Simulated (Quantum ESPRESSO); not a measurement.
# CaF2 (Fm-3m): a volume series of phonon spectra, part 5 of 8

Wanted: mode Grüneisen parameters of CaF2 and a free-energy fit over volumes.

Experimental results on record:
- heat capacity C_P per formula unit 68.7 J/mol/K near room temperature (given in “High-Throughput Prediction of Finite-Temperature Properties using the Quasi-Harmonic Approximation”, 2016, arXiv:1603.06924)

Quantum ESPRESSO 7.5; DFT LDA, scalar-relativistic, plane waves, PseudoDojo norm-conserving pseudopotentials.

So far. Step 4 (Ground state at this cell): On a basis chosen for the relaxed cell the pressure is -0.01 GPa, small enough for phonons. Step 5 (Born charges and dielectric tensor): The Born charges sum to zero within 4.4e-4 e; the rest is removed before use. Acoustic frequencies in this log differ from zero by the error of the sum rule, which ph.x does not impose.

### 6. Forces on a displaced cell

One atom (for the harmonic constants) or a pair of atoms (for the cubic ones) is moved by a few hundredths of an ångström; the forces on all atoms give a column of force constants. The threshold is tight because the forces are small.

System of this step: CaF2. It takes space group Imm2 (No. 44, orthorhombic). Conventional cell: a = 7.524 Å, b = 10.641 Å, c = 7.524 Å, α = 90.00°, β = 90.00°, γ = 90.00°. Nearest to Ca lie 8 F at 2.29 to 2.32 Å. Nearest to Ca lie 8 F at 2.30 Å. F has 4 Ca at 2.29 to 2.30 Å nearest. Farther neighbours and most contacts between anions are not listed.

The input, disp-00001.in:

```
&control
   calculation = 'scf'
   prefix = 'x'
   outdir = './tmp'
   pseudo_dir = './pseudo'
   tprnfor = .true.
   disk_io = 'none'
/
&system
   ibrav = 0
   nat = 24
   ntyp = 2
   ecutwfc = 84.0
   occupations = 'fixed'
   nbnd = 98
/
&electrons
   conv_thr = 1.0d-11
   mixing_beta = 0.7
   electron_maxstep = 100
/
ATOMIC_SPECIES
 Ca     40.0780  Ca.upf
 F      18.9984  F.upf
CELL_PARAMETERS angstrom
     0.000000000    5.320415456    5.320415456
     5.320415456    0.000000000    5.320415456
     5.320415456    5.320415456    0.000000000
ATOMIC_POSITIONS crystal
 Ca     0.002658089   0.000000000   0.000000000
 Ca     0.500000000   0.000000000   0.000000000
 Ca     0.000000000   0.500000000   0.000000000
 Ca     0.500000000   0.500000000   0.000000000
 Ca     0.000000000   0.000000000   0.500000000
 Ca     0.500000000   0.000000000   0.500000000
 Ca     0.000000000   0.500000000   0.500000000
 Ca     0.500000000   0.500000000   0.500000000
 F      0.125000000   0.125000000   0.125000000
 F      0.625000000   0.125000000   0.125000000
 F      0.125000000   0.625000000   0.125000000
 F      0.625000000   0.625000000   0.125000000
 F      0.125000000   0.125000000   0.625000000
 F      0.625000000   0.125000000   0.625000000
 F      0.125000000   0.625000000   0.625000000
 F      0.625000000   0.625000000   0.625000000
 F      0.375000000   0.375000000   0.375000000
 F      0.875000000   0.375000000   0.375000000
 F      0.375000000   0.875000000   0.375000000
 F      0.875000000   0.875000000   0.375000000
 F      0.375000000   0.375000000   0.875000000
 F      0.875000000   0.375000000   0.875000000
 F      0.375000000   0.875000000   0.875000000
 F      0.875000000   0.875000000   0.875000000
K_POINTS automatic
 3 3 3 0 0 0
```

On the command line:

```sh
OMP_NUM_THREADS=1 mpirun -n 2 pw.x -nk 2 -in disp-00001.in > disp-00001.out
```

Log:

```text
[banner, memory and clock lines left out]
Program PWSCF v.7.5

     Message from routine setup:
     using ibrav=0 with symmetry is DISCOURAGED, use correct ibrav instead

     G-vector sticks info

     bravais-lattice index     =            0
     lattice parameter (alat)  =      14.2187  a.u.
     unit-cell volume          =    2032.6530 (a.u.)^3
     number of atoms/cell      =           24
     number of atomic types    =            2
     number of electrons       =       192.00
     number of Kohn-Sham states=           98
     kinetic-energy cutoff     =      84.0000  Ry
     charge density cutoff     =     336.0000  Ry
     scf convergence threshold =      1.0E-11
     mixing beta               =       0.7000
     number of iterations used =            8  plain     mixing
     Exchange-correlation= SLA  PW   NOGX NOGC
                           (   1   4   0   0   0   0   0)

     celldm(1)=  14.218684  celldm(2)=   0.000000  celldm(3)=   0.000000
     celldm(4)=   0.000000  celldm(5)=   0.000000  celldm(6)=   0.000000

     crystal axes: (cart. coord. in units of alat)
               a(1) = (   0.000000   0.707107   0.707107 )
               a(2) = (   0.707107   0.000000   0.707107 )
               a(3) = (   0.707107   0.707107   0.000000 )

     reciprocal axes: (cart. coord. in units 2 pi/alat)
               b(1) = ( -0.707107  0.707107  0.707107 )
               b(2) = (  0.707107 -0.707107  0.707107 )
               b(3) = (  0.707107  0.707107 -0.707107 )

     PseudoPot. # 1 for Ca read from file:
     ./pseudo/Ca.upf
     Pseudo is Norm-conserving + core correction, Zval = 10.0
     Using radial grid of 1724 points,  6 beta functions with:
                l(1) =   0
                l(2) =   0
                l(3) =   1
                l(4) =   1
                l(5) =   2
                l(6) =   2

     PseudoPot. # 2 for F  read from file:
     ./pseudo/F.upf
     Pseudo is Norm-conserving + core correction, Zval =  7.0
     Using radial grid of  824 points,  5 beta functions with:
                l(1) =   0
                l(2) =   0
                l(3) =   1
                l(4) =   1
                l(5) =   2

     atomic species   valence    mass     pseudopotential
     Ca               10.00    40.07800     Ca( 1.00)
     F                 7.00    18.99840     F ( 1.00)

      4 Sym. Ops. (no inversion) found

   Cartesian axes

     site n.     atom                  positions (alat units)
         1        Ca     tau(   1) = (   0.0000000   0.0018796   0.0018796  )
         2        Ca     tau(   2) = (   0.0000000   0.3535534   0.3535534  )
         3        Ca     tau(   3) = (   0.3535534   0.0000000   0.3535534  )
         4        Ca     tau(   4) = (   0.3535534   0.3535534   0.7071068  )
         5        Ca     tau(   5) = (   0.3535534   0.3535534   0.0000000  )
         6        Ca     tau(   6) = (   0.3535534   0.7071068   0.3535534  )
         7        Ca     tau(   7) = (   0.7071068   0.3535534   0.3535534  )
         8        Ca     tau(   8) = (   0.7071068   0.7071068   0.7071068  )
         9        F      tau(   9) = (   0.1767767   0.1767767   0.1767767  )
        10        F      tau(  10) = (   0.1767767   0.5303301   0.5303301  )
        11        F      tau(  11) = (   0.5303301   0.1767767   0.5303301  )
        12        F      tau(  12) = (   0.5303301   0.5303301   0.8838835  )
        13        F      tau(  13) = (   0.5303301   0.5303301   0.1767767  )
        14        F      tau(  14) = (   0.5303301   0.8838835   0.5303301  )
        15        F      tau(  15) = (   0.8838835   0.5303301   0.5303301  )
        16        F      tau(  16) = (   0.8838835   0.8838835   0.8838835  )
        17        F      tau(  17) = (   0.5303301   0.5303301   0.5303301  )
        18        F      tau(  18) = (   0.5303301   0.8838835   0.8838835  )
        19        F      tau(  19) = (   0.8838835   0.5303301   0.8838835  )
        20        F      tau(  20) = (   0.8838835   0.8838835   1.2374369  )
        21        F      tau(  21) = (   0.8838835   0.8838835   0.5303301  )
        22        F      tau(  22) = (   0.8838835   1.2374369   0.8838835  )
        23        F      tau(  23) = (   1.2374369   0.8838835   0.8838835  )
        24        F      tau(  24) = (   1.2374369   1.2374369   1.2374369  )

     number of k points=     8
                       cart. coord. in units 2pi/alat
        k(    1) = (   0.0000000   0.0000000   0.0000000), wk =   0.0740741
        k(    2) = (   0.2357023   0.2357023  -0.2357023), wk =   0.2962963
        k(    3) = (   0.4714045   0.0000000  -0.0000000), wk =   0.1481481
        k(    4) = (  -0.0000000  -0.4714045   0.4714045), wk =   0.1481481
        k(    5) = (   0.2357023   0.2357023   0.2357023), wk =   0.2962963
        k(    6) = (   0.0000000   0.4714045  -0.0000000), wk =   0.2962963
        k(    7) = (  -0.4714045   0.0000000  -0.4714045), wk =   0.5925926
        k(    8) = (   0.0000000   0.4714045   0.4714045), wk =   0.1481481

     Dense  grid:   211375 G-vectors     FFT dimensions: (  90,  90,  90)

     Initial potential from superposition of free atoms

     starting charge     191.9656, renormalised to     192.0000
     Starting wfcs are  104 randomized atomic wfcs

     per-process dynamical memory:   460.7 Mb

     Self-consistent Calculation

     iteration #  1     ecut=    84.00 Ry     beta= 0.70
     Davidson diagonalization with overlap
     ethr =  1.00E-02,  avg # of iterations =  4.4

     total energy              =   -1408.12587527 Ry
     estimated scf accuracy    <       2.73968007 Ry

     iteration #  2     ecut=    84.00 Ry     beta= 0.70
     Davidson diagonalization with overlap
     ethr =  1.43E-03,  avg # of iterations =  4.9

     total energy              =   -1409.07162501 Ry
     estimated scf accuracy    <       2.87833362 Ry

     iteration #  3     ecut=    84.00 Ry     beta= 0.70
     Davidson diagonalization with overlap
     ethr =  1.43E-03,  avg # of iterations =  2.0

     total energy              =   -1409.59848647 Ry
     estimated scf accuracy    <       0.03474251 Ry

     iteration #  4     ecut=    84.00 Ry     beta= 0.70
     Davidson diagonalization with overlap
     ethr =  1.81E-05,  avg # of iterations =  7.1

     total energy              =   -1409.64550744 Ry
     estimated scf accuracy    <       0.04771349 Ry

     iteration #  5     ecut=    84.00 Ry     beta= 0.70
     Davidson diagonalization with overlap
     ethr =  1.81E-05,  avg # of iterations =  2.0

     total energy              =   -1409.64482394 Ry
     estimated scf accuracy    <       0.00948049 Ry

     iteration #  6     ecut=    84.00 Ry     beta= 0.70
     Davidson diagonalization with overlap
     c_bands:  1 eigenvalues not converged
     ethr =  4.94E-06,  avg # of iterations = 13.4

     total energy              =   -1409.64660871 Ry
     estimated scf accuracy    <       0.00030258 Ry

     iteration #  7     ecut=    84.00 Ry     beta= 0.70
     Davidson diagonalization with overlap
     ethr =  1.58E-07,  avg # of iterations =  6.4

     total energy              =   -1409.64685771 Ry
     estimated scf accuracy    <       0.00000751 Ry

     iteration #  8     ecut=    84.00 Ry     beta= 0.70
     Davidson diagonalization with overlap
     ethr =  3.91E-09,  avg # of iterations =  6.9

     total energy              =   -1409.64686290 Ry
     estimated scf accuracy    <       0.00000492 Ry

     iteration #  9     ecut=    84.00 Ry     beta= 0.70
     Davidson diagonalization with overlap
     ethr =  2.56E-09,  avg # of iterations =  1.5

     total energy              =   -1409.64686235 Ry
     estimated scf accuracy    <       0.00000239 Ry

     iteration # 10     ecut=    84.00 Ry     beta= 0.70
     Davidson diagonalization with overlap
     ethr =  1.24E-09,  avg # of iterations =  2.0

     total energy              =   -1409.64686226 Ry
     estimated scf accuracy    <       0.00000062 Ry

     iteration # 11     ecut=    84.00 Ry     beta= 0.70
     Davidson diagonalization with overlap
     ethr =  3.22E-10,  avg # of iterations =  4.0

     total energy              =   -1409.64686235 Ry
     estimated scf accuracy    <       0.00000004 Ry

     iteration # 12     ecut=    84.00 Ry     beta= 0.70
     Davidson diagonalization with overlap
     ethr =  1.87E-11,  avg # of iterations =  4.0

     total energy              =   -1409.64686236 Ry
     estimated scf accuracy    <          3.3E-09 Ry

     iteration # 13     ecut=    84.00 Ry     beta= 0.70
     Davidson diagonalization with overlap
     ethr =  1.70E-12,  avg # of iterations =  4.4

     total energy              =   -1409.64686236 Ry
     estimated scf accuracy    <          2.7E-11 Ry

     iteration # 14     ecut=    84.00 Ry     beta= 0.70
     Davidson diagonalization with overlap
     ethr =  1.00E-13,  avg # of iterations =  4.0

     total energy              =   -1409.64686236 Ry
     estimated scf accuracy    <          3.5E-11 Ry

     iteration # 15     ecut=    84.00 Ry     beta= 0.70
     Davidson diagonalization with overlap
     ethr =  1.00E-13,  avg # of iterations =  1.4

     End of self-consistent calculation

          k = 0.0000 0.0000 0.0000 ( 26469 PWs)   bands (ev):

   -31.3782 -31.3221 -31.3221 -31.3221 -31.3219 -31.3036 -31.3036 -31.3035
   -16.3626 -16.3618 -16.3610 -16.1138 -16.1130 -16.1112 -16.1112 -15.8999
   -15.4944 -15.4944 -15.4941 -15.4934 -15.3488 -15.3486 -15.3482 -14.9542
   -12.7138 -12.7138 -12.7138 -12.7137 -12.7136 -12.7136 -12.6183 -12.6183
   -12.6183 -12.6183 -12.6183 -12.6181 -12.6181 -12.6181 -12.5553 -12.5552
   -12.5552 -11.9099 -11.9099 -11.9098 -11.9097 -11.6790 -11.6789 -11.6789
     0.7077   0.7078   0.7079   1.3528   1.3528   1.3530   1.9844   1.9871
     1.9885   1.9886   1.9909   1.9921   2.0198   2.0208   2.0208   2.0216
     2.0232   2.0239   2.0247   2.0281   2.3542   2.3555   2.3561   2.3562
     2.4053   2.4054   2.4060   2.4069   2.8714   2.8715   2.8716   2.8716
     2.8717   2.8718   2.8719   2.8721   3.3466   3.3480   3.3481   3.3484
     3.3487   3.3487   3.4981   3.4983   3.4991   3.7684   3.7685   3.7691
    11.1950  11.8717

          k = 0.2357 0.2357-0.2357 ( 26407 PWs)   bands (ev):

   -31.3643 -31.3362 -31.3176 -31.3175 -31.3173 -31.3084 -31.3083 -31.3080
   -16.2450 -16.2433 -16.2422 -16.1066 -16.0875 -16.0866 -16.0829 -15.9897
   -15.5945 -15.5924 -15.5909 -15.4894 -15.4870 -15.4855 -15.3192 -15.0496
   -12.6902 -12.6901 -12.6901 -12.6425 -12.6424 -12.6424 -12.6028 -12.6027
[...]
11.8942  12.1072

          k = 0.4714 0.0000-0.0000 ( 26429 PWs)   bands (ev):

[...]
12.1085  12.2200

          k =-0.0000-0.4714 0.4714 ( 26449 PWs)   bands (ev):

[...]
12.3508  12.3957

          k = 0.2357 0.2357 0.2357 ( 26407 PWs)   bands (ev):

[...]
11.8942  12.1071

          k = 0.0000 0.4714-0.0000 ( 26429 PWs)   bands (ev):

[...]
12.1086  12.2200

          k =-0.4714 0.0000-0.4714 ( 26449 PWs)   bands (ev):

[...]
12.3037  12.3560

          k = 0.0000 0.4714 0.4714 ( 26449 PWs)   bands (ev):

[...]
-12.5584 -12.5583 -12.5257 -12.4240 -12.4237 -12.2852 -12.2576 -12.2322
   -12.2321 -12.1120 -12.1117 -12.0726 -12.0725 -12.0402 -12.0197 -12.0195
     1.2181   1.4380   1.4383   1.4740   1.4786   1.4818   1.5030   1.5042
     1.6172   1.6180   1.6690   1.6693   1.6839   1.6841   1.8089   1.8447
     2.0490   2.0497   2.0995   2.1259   2.1295   2.2508   2.4579   2.4665
     2.4808   2.4912   2.6006   2.6781   2.6789   2.8022   2.9648   2.9697
     2.9868   3.0798   3.0813   3.1981   3.3381   3.3397   3.3655   3.3688
     3.3988   3.4007   3.4439   3.4441   3.4901   3.4979   3.5381   3.5925
    12.3082  12.5742

     highest occupied, lowest unoccupied level (ev):     3.7691   11.1950

!    total energy              =   -1409.64686236 Ry
     estimated scf accuracy    <          3.6E-13 Ry

     The total energy is the sum of the following terms:
     one-electron contribution =    -474.45665498 Ry
     hartree contribution      =     342.04933071 Ry
     xc contribution           =    -291.27091560 Ry
     ewald contribution        =    -985.96862249 Ry

     convergence has been achieved in  15 iterations

     Forces acting on atoms (cartesian axes, Ry/au):

     atom    1 type  1   force =     0.00000000   -0.00497507   -0.00497507
     atom    2 type  1   force =    -0.00000000    0.00164460    0.00164460
     atom    3 type  1   force =     0.00088872   -0.00058773    0.00075561
     atom    4 type  1   force =    -0.00088872    0.00075561   -0.00058773
     atom    5 type  1   force =     0.00088872    0.00075561   -0.00058773
     atom    6 type  1   force =    -0.00088872   -0.00058773    0.00075561
     atom    7 type  1   force =     0.00000000   -0.00013318   -0.00013318
     atom    8 type  1   force =    -0.00000000    0.00005694    0.00005694
     atom    9 type  2   force =     0.00032060    0.00066173    0.00066173
     atom   10 type  2   force =    -0.00022383    0.00056314    0.00056314
     atom   11 type  2   force =     0.00000157    0.00033698    0.00034448
     atom   12 type  2   force =     0.00000256   -0.00018708   -0.00018438
     atom   13 type  2   force =     0.00000157    0.00034448    0.00033698
     atom   14 type  2   force =     0.00000256   -0.00018438   -0.00018708
     atom   15 type  2   force =    -0.00018525    0.00000178    0.00000178
     atom   16 type  2   force =     0.00018679   -0.00000116   -0.00000116
     atom   17 type  2   force =     0.00018525    0.00000178    0.00000178
     atom   18 type  2   force =    -0.00018679   -0.00000116   -0.00000116
     atom   19 type  2   force =    -0.00000256   -0.00018708   -0.00018438
     atom   20 type  2   force =    -0.00000157    0.00033698    0.00034448
     atom   21 type  2   force =    -0.00000256   -0.00018438   -0.00018708
     atom   22 type  2   force =    -0.00000157    0.00034448    0.00033698
     atom   23 type  2   force =    -0.00032060    0.00066173    0.00066173
     atom   24 type  2   force =     0.00022383    0.00056314    0.00056314

     Total force =     0.008152     Total SCF correction =     0.000001
     Message from routine punch:
     Nothing written, as per user request (disk_io='none')
```

The job ended after 9.8 min (2 MPI ranks of Arm Neoverse V1, shared host; 20 min of CPU time).

Numbers from this step:

* gap on the k-mesh: 7.426 eV

Force by atom:

| atom | x (eV/Å) | y (eV/Å) | z (eV/Å) | size |
| --- | --- | --- | --- | --- |
| Ca1 | 0.000 | -0.128 | -0.128 | 0.181 |
| Ca2 | 0.000 | 0.042 | 0.042 | 0.060 |
| Ca3 | 0.023 | -0.015 | 0.019 | 0.034 |
| Ca4 | -0.023 | 0.019 | -0.015 | 0.034 |
| Ca5 | 0.023 | 0.019 | -0.015 | 0.034 |
| Ca6 | -0.023 | -0.015 | 0.019 | 0.034 |
| Ca7 | 0.000 | -0.003 | -0.003 | 0.005 |
| Ca8 | 0.000 | 0.001 | 0.001 | 0.002 |
| F9 | 0.008 | 0.017 | 0.017 | 0.025 |
| F10 | -0.006 | 0.014 | 0.014 | 0.021 |
| F11 | 0.000 | 0.009 | 0.009 | 0.012 |
| F12 | 0.000 | -0.005 | -0.005 | 0.007 |
| F13 | 0.000 | 0.009 | 0.009 | 0.012 |
| F14 | 0.000 | -0.005 | -0.005 | 0.007 |
| F15 | -0.005 | 0.000 | 0.000 | 0.005 |
| F16 | 0.005 | 0.000 | 0.000 | 0.005 |
| F17 | 0.005 | 0.000 | 0.000 | 0.005 |
| F18 | -0.005 | 0.000 | 0.000 | 0.005 |
| F19 | 0.000 | -0.005 | -0.005 | 0.007 |
| F20 | 0.000 | 0.009 | 0.009 | 0.012 |
| F21 | 0.000 | -0.005 | -0.005 | 0.007 |
| F22 | 0.000 | 0.009 | 0.009 | 0.012 |
| F23 | -0.008 | 0.017 | 0.017 | 0.025 |
| F24 | 0.006 | 0.014 | 0.014 | 0.021 |

At this level the gap is 7.43 eV on the k-mesh of the self-consistent run, which can miss the band edges.

### 7. Forces on a displaced cell

One atom (for the harmonic constants) or a pair of atoms (for the cubic ones) is moved by a few hundredths of an ångström; the forces on all atoms give a column of force constants. The threshold is tight because the forces are small.

disp-00002.in, as its differences from disp-00001.in of step 6:

```diff
@@ -29,3 +29,3 @@
 ATOMIC_POSITIONS crystal
- Ca     0.002658089   0.000000000   0.000000000
+ Ca     0.000000000   0.000000000   0.000000000
  Ca     0.500000000   0.000000000   0.000000000
@@ -37,3 +37,3 @@
  Ca     0.500000000   0.500000000   0.500000000
- F      0.125000000   0.125000000   0.125000000
+ F      0.127658089   0.125000000   0.125000000
  F      0.625000000   0.125000000   0.125000000
```

On the command line:

```sh
OMP_NUM_THREADS=1 mpirun -n 2 pw.x -nk 2 -in disp-00002.in > disp-00002.out
```

Log:

```text
[banner, memory and clock lines left out]
Program PWSCF v.7.5

     Message from routine setup:
     using ibrav=0 with symmetry is DISCOURAGED, use correct ibrav instead

     G-vector sticks info

     bravais-lattice index     =            0
     lattice parameter (alat)  =      14.2187  a.u.
     unit-cell volume          =    2032.6530 (a.u.)^3
     number of atoms/cell      =           24
     number of atomic types    =            2
     number of electrons       =       192.00
[...]
atom    1 type  1   force =     0.00022065    0.00056579    0.00056579
     atom    2 type  1   force =    -0.00032377    0.00065883    0.00065883
     atom    3 type  1   force =     0.00000071    0.00033952    0.00034177
[...]
atom   23 type  2   force =     0.00000671   -0.00019496   -0.00019496
     atom   24 type  2   force =    -0.00000648    0.00032863    0.00032863

     Total force =     0.005307     Total SCF correction =     0.000000
     Message from routine punch:
     Nothing written, as per user request (disk_io='none')
[key lines of the parts left out:]
!    total energy              =   -1409.64690685 Ry
convergence has been achieved in  16 iterations
```

Run time: 13 min. Hardware: 2 MPI ranks; 27 min of CPU time.

(Continued in part 6 of 8.)

[Logs are printed without paths, hosts, clocks, repeated set-up lines and the standing remarks that a program may print on its own settings, such as how far it seeks lower states.]

[Hosts, paths, dates, database ids (printed as entryN), source tags and the programs' standing remarks are cut or masked in the printed files.]

[A step with changed settings may run another functional than the one named; its input shows which.]

[Of the runs on displaced cells, only some may be shown.]
